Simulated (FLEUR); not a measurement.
# FeCo (Wairauite): cost and accuracy of the functional, part 2 of 5

Aim: see how far the moments and order energies of FeCo (Wairauite) move with the functional, and what each set costs.

FLEUR MaX-R8.1; several functionals; all-electron FLAPW, Dirac cores, scalar-relativistic bands.

So far, largest spin moment in the muffin-tin sphere (μB): step 2 (rung 1 (LDA (VWN)), start ferro ++) 2.78; step 3 (rung 1 (LDA (VWN)), start antiferro q=(0,1/2,1/2) +-+-) 2.67.

**4. Set 2 (PBE), start ferro ++**

Level of this step: PBE; all-electron FLAPW, Dirac cores, scalar-relativistic bands (FLEUR).

The k list default-1 (kpts.xml, not shown) is a Γ-centred 10×10×10 mesh.

The input, inp.xml:

```
<?xml version="1.0" encoding="UTF-8" standalone="no"?>
<fleurInput fleurInputVersion="0.39">
   <comment>
      FeCo
   </comment>
   <calculationSetup>
      <cutoffs Kmax="3.6" Gmax="10.8" GmaxXC="10.8" numbands="0"/>
      <scfLoop itmax="90" minDistance="0.00002" maxIterBroyd="15" imix="Anderson" alpha="0.05" precondParam="0.0" spinf="2.0" sdNocoIR="T"/>
      <coreElectrons ctail="T" frcor="F" kcrel="0" coretail_lmax="0"/>
      <xcFunctional name="pbe" relativisticCorrections="F"/>
      <magnetism jspins="2"/>
      <soc l_soc="F" theta="0.0" phi="0.0" spav="F"/>
      <expertModes spex="0" secvar="F"/>
      <geometryOptimization l_f="F" forcealpha="1.0" forcemix="BFGS" epsdisp="0.00001" epsforce="0.00001"/>
      <ldaU l_linMix="F" mixParam="0.05" spinf="1.0"/>
   </calculationSetup>
   <cell>
      <bzIntegration valenceElectrons="33.0" mode="hist" fermiSmearingEnergy="0.00183747">
         <kPointListSelection listName="default-1"/>
         <xi:include xmlns:xi="http://www.w3.org/2001/XInclude" href="kpts.xml"> </xi:include>
      </bzIntegration>
      <xi:include xmlns:xi="http://www.w3.org/2001/XInclude" href="sym.xml"> </xi:include>
      <bulkLattice scale="1.0">
         <bravaisMatrix>
            <row-1>    5.3989475379821998     0.0000000000000000     0.0000000000000000</row-1>
            <row-2>    0.0000000000000000     5.3989475379821998     0.0000000000000000</row-2>
            <row-3>    0.0000000000000000     0.0000000000000000     5.3989475379821998</row-3>
         </bravaisMatrix>
      </bulkLattice>
   </cell>
   <atomSpecies>
      <species name="Iron (Fe) 2.801" element="Fe" atomicNumber="26">
         <mtSphere radius="2.28" gridPoints="753" logIncrement="0.016"/>
         <atomicCutoffs lmax="8" lnonsphr="6"/>
         <electronConfig flipSpins="F">
            <coreConfig>(1s1/2) (2s1/2) (2p1/2) (2p3/2)</coreConfig>
            <valenceConfig>(3s1/2) (3p1/2) (3p3/2) (4s1/2) (3d3/2) (3d5/2)</valenceConfig>
            <stateOccupation state="(3d3/2)" spinUp="1.4005" spinDown="0.9995"/>
            <stateOccupation state="(3d5/2)" spinUp="3.0" spinDown="0.6"/>
         </electronConfig>
         <energyParameters s="4" p="4" d="3" f="4"/>
         <lo type="SCLO" l="0" n="3" eDeriv="0"/>
         <lo type="SCLO" l="1" n="3" eDeriv="0"/>
      </species>
      <species name="Cobalt (Co2.000" element="Co" atomicNumber="27">
         <mtSphere radius="2.28" gridPoints="753" logIncrement="0.016"/>
         <atomicCutoffs lmax="8" lnonsphr="6"/>
         <electronConfig flipSpins="F">
            <coreConfig>(1s1/2) (2s1/2) (2p1/2) (2p3/2)</coreConfig>
            <valenceConfig>(3s1/2) (3p1/2) (3p3/2) (4s1/2) (3d3/2) (3d5/2)</valenceConfig>
            <stateOccupation state="(3d3/2)" spinUp="1.5" spinDown="1.3"/>
            <stateOccupation state="(3d5/2)" spinUp="3.0" spinDown="1.2"/>
         </electronConfig>
         <energyParameters s="4" p="4" d="3" f="4"/>
         <lo type="SCLO" l="0" n="3" eDeriv="0"/>
         <lo type="SCLO" l="1" n="3" eDeriv="0"/>
      </species>
   </atomSpecies>
   <atomGroups>
      <atomGroup species="Iron (Fe) 2.801">
         <relPos label="                   1">1.000/2.000 1.000/2.000 1.000/2.000</relPos>
         <force calculate="T" relaxXYZ="TTT"/>
      </atomGroup>
      <atomGroup species="Cobalt (Co2.000">
         <relPos label="                   2">.0000000000 .0000000000 .0000000000</relPos>
         <force calculate="T" relaxXYZ="TTT"/>
      </atomGroup>
   </atomGroups>
   <output dos="F" band="F" slice="F">
      <bandDOS minEnergy="-.5*Htr" maxEnergy="0.5*Htr" sigma="0.015" storeEVData="T"/>
      <plotting iplot="0" polar="F">
         <plot TwoD="T" vec1="  1.0  0.0  0.0" vec2="  0.0  1.0  0.0" vec3="  0.0  0.0  1.0" zero="  0.0  0.0  0.0" file="plot"/>
      </plotting>
      <moessbauerParams electricFieldGradient="F" isomerShift="F" coreHyperfine="F" valenceHyperfine="F"/>
   </output>
</fleurInput>
```

The input, crystal.txt:

```
FeCo
&input film=F cartesian=F /
2.85700000000  0.00000000000  0.00000000000
0.00000000000  2.85700000000  0.00000000000
0.00000000000  0.00000000000  2.85700000000
1.8897261246
1.0 1.0 1.0

2
26 0.50000000000  0.50000000000  0.50000000000 : 2.801
27 0.00000000000  0.00000000000  0.00000000000 : 2.000

&kpt div1=10 div2=10 div3=10 gamma=T /
```

The run is started by

```bash
> OMP_NUM_THREADS=1 inpgen -f crystal.txt > inpgen.log  # inp.xml is then edited as shown
> OMP_NUM_THREADS=1 mpirun -n 4 fleur_MPI > fleur.log
```

Output:

```text
[banner, memory and clock lines left out]
Welcome to FLEUR        (www.flapw.de)
      MaX-Release 8.1          (www.max-centre.eu)

 ========== k-point set info ==========
 Selected k-point list: default-1
 k-point list type: mesh
 10 x 10 x 10
 Number of k points: 56

 [... set-up left out ...]
 Iteration:     1   Distance:      15.99679615 me/bohr^3
 Iteration:     2   Distance:      11.89996469 me/bohr^3
 Iteration:     3   Distance:      11.16260520 me/bohr^3
 Iteration:     4   Distance:       8.18343117 me/bohr^3
 Iteration:     5   Distance:       6.17143087 me/bohr^3
[...]
<sumOfEigenvalues value="    -1538.4214995921">
               <coreElectrons value="-1510.2103989148"/>
               <valenceElectrons value="-28.2111006773"/>
            </sumOfEigenvalues>
         [... left out ...]
            <freeEnergy value="-2666.2837221643"/>
            <extrapolationTo0K value="-2666.2835196153"/>
         </totalEnergy>
         <densityConvergence units="me/bohr^3">
            <chargeDensity spin="1" distance="0.0000024927"/>
            <chargeDensity spin="2" distance="0.0000026949"/>
            <overallChargeDensity distance="0.0000045200"/>
            <spinDensity distance="0.0000025538"/>
         </densityConvergence>
      </iteration>
```

Elapsed: 11 s, on 4 MPI ranks of Intel Xeon Platinum 8488C (Sapphire Rapids), shared host; peak memory 0.2 GiB.

Read from the output:

* free energy: -72553.2762 eV
* program's band gap on this mesh (in a metal only a level spacing): 7.14e-4 eV
* magnetization: 4.562 μB
* final state: ferromagnetic
* largest moment: 2.854 μB

The largest moment moves by +0.08 μB from set 1, at 1.5 times its CPU time.

**5. Set 2 (PBE), start antiferro q=(0,1/2,1/2) +-+-**

The k list default-1 (kpts.xml, not shown) is a Γ-centred 10×5×10 mesh.

Edit inp.xml of step 4 so:

```diff
@@ -17,3 +17,3 @@
    <cell>
-      <bzIntegration valenceElectrons="33.0" mode="hist" fermiSmearingEnergy="0.00183747">
+      <bzIntegration valenceElectrons="66.0" mode="hist" fermiSmearingEnergy="0.00183747">
          <kPointListSelection listName="default-1"/>
@@ -25,4 +25,4 @@
             <row-1>    5.3989475379821998     0.0000000000000000     0.0000000000000000</row-1>
-            <row-2>    0.0000000000000000     5.3989475379821998     0.0000000000000000</row-2>
-            <row-3>    0.0000000000000000     0.0000000000000000     5.3989475379821998</row-3>
+            <row-2>    0.0000000000000000    10.7978950759643997     0.0000000000000000</row-2>
+            <row-3>    0.0000000000000000     5.3989475379821998     5.3989475379821998</row-3>
          </bravaisMatrix>
@@ -39,2 +39,15 @@
             <stateOccupation state="(3d5/2)" spinUp="3.0" spinDown="0.6"/>
+         </electronConfig>
+         <energyParameters s="4" p="4" d="3" f="4"/>
+         <lo type="SCLO" l="0" n="3" eDeriv="0"/>
+         <lo type="SCLO" l="1" n="3" eDeriv="0"/>
+      </species>
+      <species name="Iron (Fe) -2.801" element="Fe" atomicNumber="26">
+         <mtSphere radius="2.28" gridPoints="753" logIncrement="0.016"/>
+         <atomicCutoffs lmax="8" lnonsphr="6"/>
+         <electronConfig flipSpins="F">
+            <coreConfig>(1s1/2) (2s1/2) (2p1/2) (2p3/2)</coreConfig>
+            <valenceConfig>(3s1/2) (3p1/2) (3p3/2) (4s1/2) (3d3/2) (3d5/2)</valenceConfig>
+            <stateOccupation state="(3d3/2)" spinUp="0.9995" spinDown="1.4005"/>
+            <stateOccupation state="(3d5/2)" spinUp="0.6" spinDown="3.0"/>
          </electronConfig>
@@ -57,2 +70,15 @@
       </species>
+      <species name="Cobalt (Co-2.000" element="Co" atomicNumber="27">
+         <mtSphere radius="2.28" gridPoints="753" logIncrement="0.016"/>
+         <atomicCutoffs lmax="8" lnonsphr="6"/>
+         <electronConfig flipSpins="F">
+            <coreConfig>(1s1/2) (2s1/2) (2p1/2) (2p3/2)</coreConfig>
+            <valenceConfig>(3s1/2) (3p1/2) (3p3/2) (4s1/2) (3d3/2) (3d5/2)</valenceConfig>
+            <stateOccupation state="(3d3/2)" spinUp="1.3" spinDown="1.5"/>
+            <stateOccupation state="(3d5/2)" spinUp="1.2" spinDown="3.0"/>
+         </electronConfig>
+         <energyParameters s="4" p="4" d="3" f="4"/>
+         <lo type="SCLO" l="0" n="3" eDeriv="0"/>
+         <lo type="SCLO" l="1" n="3" eDeriv="0"/>
+      </species>
    </atomSpecies>
@@ -60,3 +86,7 @@
       <atomGroup species="Iron (Fe) 2.801">
-         <relPos label="                   1">1.000/2.000 1.000/2.000 1.000/2.000</relPos>
+         <relPos label="                   1">1.000/2.000 .0000000000 1.000/2.000</relPos>
+         <force calculate="T" relaxXYZ="TTT"/>
+      </atomGroup>
+      <atomGroup species="Iron (Fe) -2.801">
+         <relPos label="                   2">1.000/2.000 1.000/2.000 1.000/2.000</relPos>
          <force calculate="T" relaxXYZ="TTT"/>
@@ -64,3 +94,7 @@
       <atomGroup species="Cobalt (Co2.000">
-         <relPos label="                   2">.0000000000 .0000000000 .0000000000</relPos>
+         <relPos label="                   3">.0000000000 .0000000000 .0000000000</relPos>
+         <force calculate="T" relaxXYZ="TTT"/>
+      </atomGroup>
+      <atomGroup species="Cobalt (Co-2.000">
+         <relPos label="                   4">.0000000000 1.000/2.000 .0000000000</relPos>
          <force calculate="T" relaxXYZ="TTT"/>
```

The input, crystal.txt:

```
FeCo
&input film=F cartesian=F /
2.85700000000  0.00000000000  0.00000000000
0.00000000000  5.71400000000  0.00000000000
0.00000000000  2.85700000000  2.85700000000
1.8897261246
1.0 1.0 1.0

4
26 0.50000000000  0.00000000000  0.50000000000 : 2.801
26 0.50000000000  0.50000000000  0.50000000000 : -2.801
27 0.00000000000  0.00000000000  0.00000000000 : 2.000
27 0.00000000000  0.50000000000  0.00000000000 : -2.000

&kpt div1=10 div2=5 div3=10 gamma=T /
```

Output:

```text
[banner, memory and clock lines left out]
Welcome to FLEUR        (www.flapw.de)
      MaX-Release 8.1          (www.max-centre.eu)

 ========== k-point set info ==========
 Selected k-point list: default-1
 k-point list type: mesh
 10 x 5 x 10
 Number of k points: 156

 [... set-up left out ...]
 Iteration:     1   Distance:      21.39141006 me/bohr^3
 Iteration:     2   Distance:      13.19743591 me/bohr^3
 Iteration:     3   Distance:      13.34381592 me/bohr^3
 Iteration:     4   Distance:      10.12337126 me/bohr^3
 Iteration:     5   Distance:      10.43393187 me/bohr^3
[...]
<sumOfEigenvalues value="    -3076.7482682785">
               <coreElectrons value="-3020.4589068477"/>
               <valenceElectrons value="-56.2893614307"/>
            </sumOfEigenvalues>
         [... left out ...]
            <freeEnergy value="-5332.5246867207"/>
            <extrapolationTo0K value="-5332.5238384515"/>
         </totalEnergy>
         <densityConvergence units="me/bohr^3">
            <chargeDensity spin="1" distance="0.0000082327"/>
            <chargeDensity spin="2" distance="0.0000081988"/>
            <overallChargeDensity distance="0.0000107970"/>
            <spinDensity distance="0.0000123864"/>
         </densityConvergence>
      </iteration>
```

It took 2.5 min on 4 MPI ranks; peak memory 0.41 GiB.

Read from the output:

- free energy: -145105.3889 eV
- program's band gap on this mesh (in a metal only a level spacing): 1.33e-7 eV
- magnetization: 0 μB
- final state: antiferromagnetic
- largest moment: 2.761 μB

This start lies +290.9 meV a seeded atom from the first, a change of +47.6 meV since set 1; its largest moment is 2.76 μB.

**6. Set 3 (PBEsol), start ferro ++**

The k list default-1 (kpts.xml, not shown) is a Γ-centred 10×10×10 mesh.

The input, inp.xml:

```
<?xml version="1.0" encoding="UTF-8" standalone="no"?>
<fleurInput fleurInputVersion="0.39">
   <comment>
      FeCo
   </comment>
   <calculationSetup>
      <cutoffs Kmax="3.6" Gmax="10.8" GmaxXC="10.8" numbands="0"/>
      <scfLoop itmax="90" minDistance="0.00002" maxIterBroyd="15" imix="Anderson" alpha="0.05" precondParam="0.0" spinf="2.0" sdNocoIR="T"/>
      <coreElectrons ctail="T" frcor="F" kcrel="0" coretail_lmax="0"/>
      <xcFunctional name="PBEs" relativisticCorrections="F"/>
      <magnetism jspins="2"/>
      <soc l_soc="F" theta="0.0" phi="0.0" spav="F"/>
      <expertModes spex="0" secvar="F"/>
      <geometryOptimization l_f="F" forcealpha="1.0" forcemix="BFGS" epsdisp="0.00001" epsforce="0.00001"/>
      <ldaU l_linMix="F" mixParam="0.05" spinf="1.0"/>
   </calculationSetup>
   <cell>
      <bzIntegration valenceElectrons="33.0" mode="hist" fermiSmearingEnergy="0.00183747">
         <kPointListSelection listName="default-1"/>
         <xi:include xmlns:xi="http://www.w3.org/2001/XInclude" href="kpts.xml"> </xi:include>
      </bzIntegration>
      <xi:include xmlns:xi="http://www.w3.org/2001/XInclude" href="sym.xml"> </xi:include>
      <bulkLattice scale="1.0">
         <bravaisMatrix>
            <row-1>    5.3989475379821998     0.0000000000000000     0.0000000000000000</row-1>
            <row-2>    0.0000000000000000     5.3989475379821998     0.0000000000000000</row-2>
            <row-3>    0.0000000000000000     0.0000000000000000     5.3989475379821998</row-3>
         </bravaisMatrix>
      </bulkLattice>
   </cell>
   <atomSpecies>
      <species name="Iron (Fe) 2.801" element="Fe" atomicNumber="26">
         <mtSphere radius="2.28" gridPoints="753" logIncrement="0.016"/>
         <atomicCutoffs lmax="8" lnonsphr="6"/>
         <electronConfig flipSpins="F">
            <coreConfig>(1s1/2) (2s1/2) (2p1/2) (2p3/2)</coreConfig>
            <valenceConfig>(3s1/2) (3p1/2) (3p3/2) (4s1/2) (3d3/2) (3d5/2)</valenceConfig>
            <stateOccupation state="(3d3/2)" spinUp="1.4005" spinDown="0.9995"/>
            <stateOccupation state="(3d5/2)" spinUp="3.0" spinDown="0.6"/>
         </electronConfig>
         <energyParameters s="4" p="4" d="3" f="4"/>
         <lo type="SCLO" l="0" n="3" eDeriv="0"/>
         <lo type="SCLO" l="1" n="3" eDeriv="0"/>
      </species>
      <species name="Cobalt (Co2.000" element="Co" atomicNumber="27">
         <mtSphere radius="2.28" gridPoints="753" logIncrement="0.016"/>
         <atomicCutoffs lmax="8" lnonsphr="6"/>
         <electronConfig flipSpins="F">
            <coreConfig>(1s1/2) (2s1/2) (2p1/2) (2p3/2)</coreConfig>
            <valenceConfig>(3s1/2) (3p1/2) (3p3/2) (4s1/2) (3d3/2) (3d5/2)</valenceConfig>
            <stateOccupation state="(3d3/2)" spinUp="1.5" spinDown="1.3"/>
            <stateOccupation state="(3d5/2)" spinUp="3.0" spinDown="1.2"/>
         </electronConfig>
         <energyParameters s="4" p="4" d="3" f="4"/>
         <lo type="SCLO" l="0" n="3" eDeriv="0"/>
         <lo type="SCLO" l="1" n="3" eDeriv="0"/>
      </species>
   </atomSpecies>
   <atomGroups>
      <atomGroup species="Iron (Fe) 2.801">
         <relPos label="                   1">1.000/2.000 1.000/2.000 1.000/2.000</relPos>
         <force calculate="T" relaxXYZ="TTT"/>
      </atomGroup>
      <atomGroup species="Cobalt (Co2.000">
         <relPos label="                   2">.0000000000 .0000000000 .0000000000</relPos>
         <force calculate="T" relaxXYZ="TTT"/>
      </atomGroup>
   </atomGroups>
   <output dos="F" band="F" slice="F">
      <bandDOS minEnergy="-.5*Htr" maxEnergy="0.5*Htr" sigma="0.015" storeEVData="T"/>
      <plotting iplot="0" polar="F">
         <plot TwoD="T" vec1="  1.0  0.0  0.0" vec2="  0.0  1.0  0.0" vec3="  0.0  0.0  1.0" zero="  0.0  0.0  0.0" file="plot"/>
      </plotting>
      <moessbauerParams electricFieldGradient="F" isomerShift="F" coreHyperfine="F" valenceHyperfine="F"/>
   </output>
</fleurInput>
```

The input, crystal.txt:

```
FeCo
&input film=F cartesian=F /
2.85700000000  0.00000000000  0.00000000000
0.00000000000  2.85700000000  0.00000000000
0.00000000000  0.00000000000  2.85700000000
1.8897261246
1.0 1.0 1.0

2
26 0.50000000000  0.50000000000  0.50000000000 : 2.801
27 0.00000000000  0.00000000000  0.00000000000 : 2.000

&kpt div1=10 div2=10 div3=10 gamma=T /
```

Output:

```text
[banner, memory and clock lines left out]
Welcome to FLEUR        (www.flapw.de)
      MaX-Release 8.1          (www.max-centre.eu)

 ========== k-point set info ==========
 Selected k-point list: default-1
 k-point list type: mesh
 10 x 10 x 10
 Number of k points: 56

 [... set-up left out ...]
 Iteration:     1   Distance:      16.21042426 me/bohr^3
 Iteration:     2   Distance:      11.71518458 me/bohr^3
 Iteration:     3   Distance:      10.93728703 me/bohr^3
 Iteration:     4   Distance:       8.02259036 me/bohr^3
 Iteration:     5   Distance:       5.86403411 me/bohr^3
[...]
<sumOfEigenvalues value="    -1537.1853729634">
               <coreElectrons value="-1508.8991994802"/>
               <valenceElectrons value="-28.2861734832"/>
            </sumOfEigenvalues>
         [... left out ...]
            <freeEnergy value="-2663.8986491865"/>
            <extrapolationTo0K value="-2663.8984438889"/>
         </totalEnergy>
         <densityConvergence units="me/bohr^3">
            <chargeDensity spin="1" distance="0.0000064274"/>
            <chargeDensity spin="2" distance="0.0000087305"/>
            <overallChargeDensity distance="0.0000099860"/>
            <spinDensity distance="0.0000116338"/>
         </densityConvergence>
      </iteration>
```

It took 9.3 s on 4 MPI ranks; peak memory 0.2 GiB.

Numbers from this step:

```
free energy                                                       : -72488.3751 eV
program's band gap on this mesh (in a metal only a level spacing) : 0.01524 eV
magnetization                                                     : 4.559 μB
final state                                                       : ferromagnetic
largest moment                                                    : 2.840 μB
```

The largest moment moves by -0.01 μB from set 2, at 0.82 times its CPU time.

(Part 2 of 5 ends here.)

[Logs and program files are shortened in this print: banners, set-up blocks, solver, clock and traceback lines can be left out without a mark of their own.]

[Logs are printed without paths, hosts, clocks, repeated set-up lines and the standing remarks that a program may print on its own settings, such as how far it seeks lower states.]

[Hosts, paths, dates, database ids (printed as entryN), source tags and the programs' standing remarks are cut or masked in the printed files.]

[Where a cell is said to come from a database of computed structures, the database is the Materials Project.]
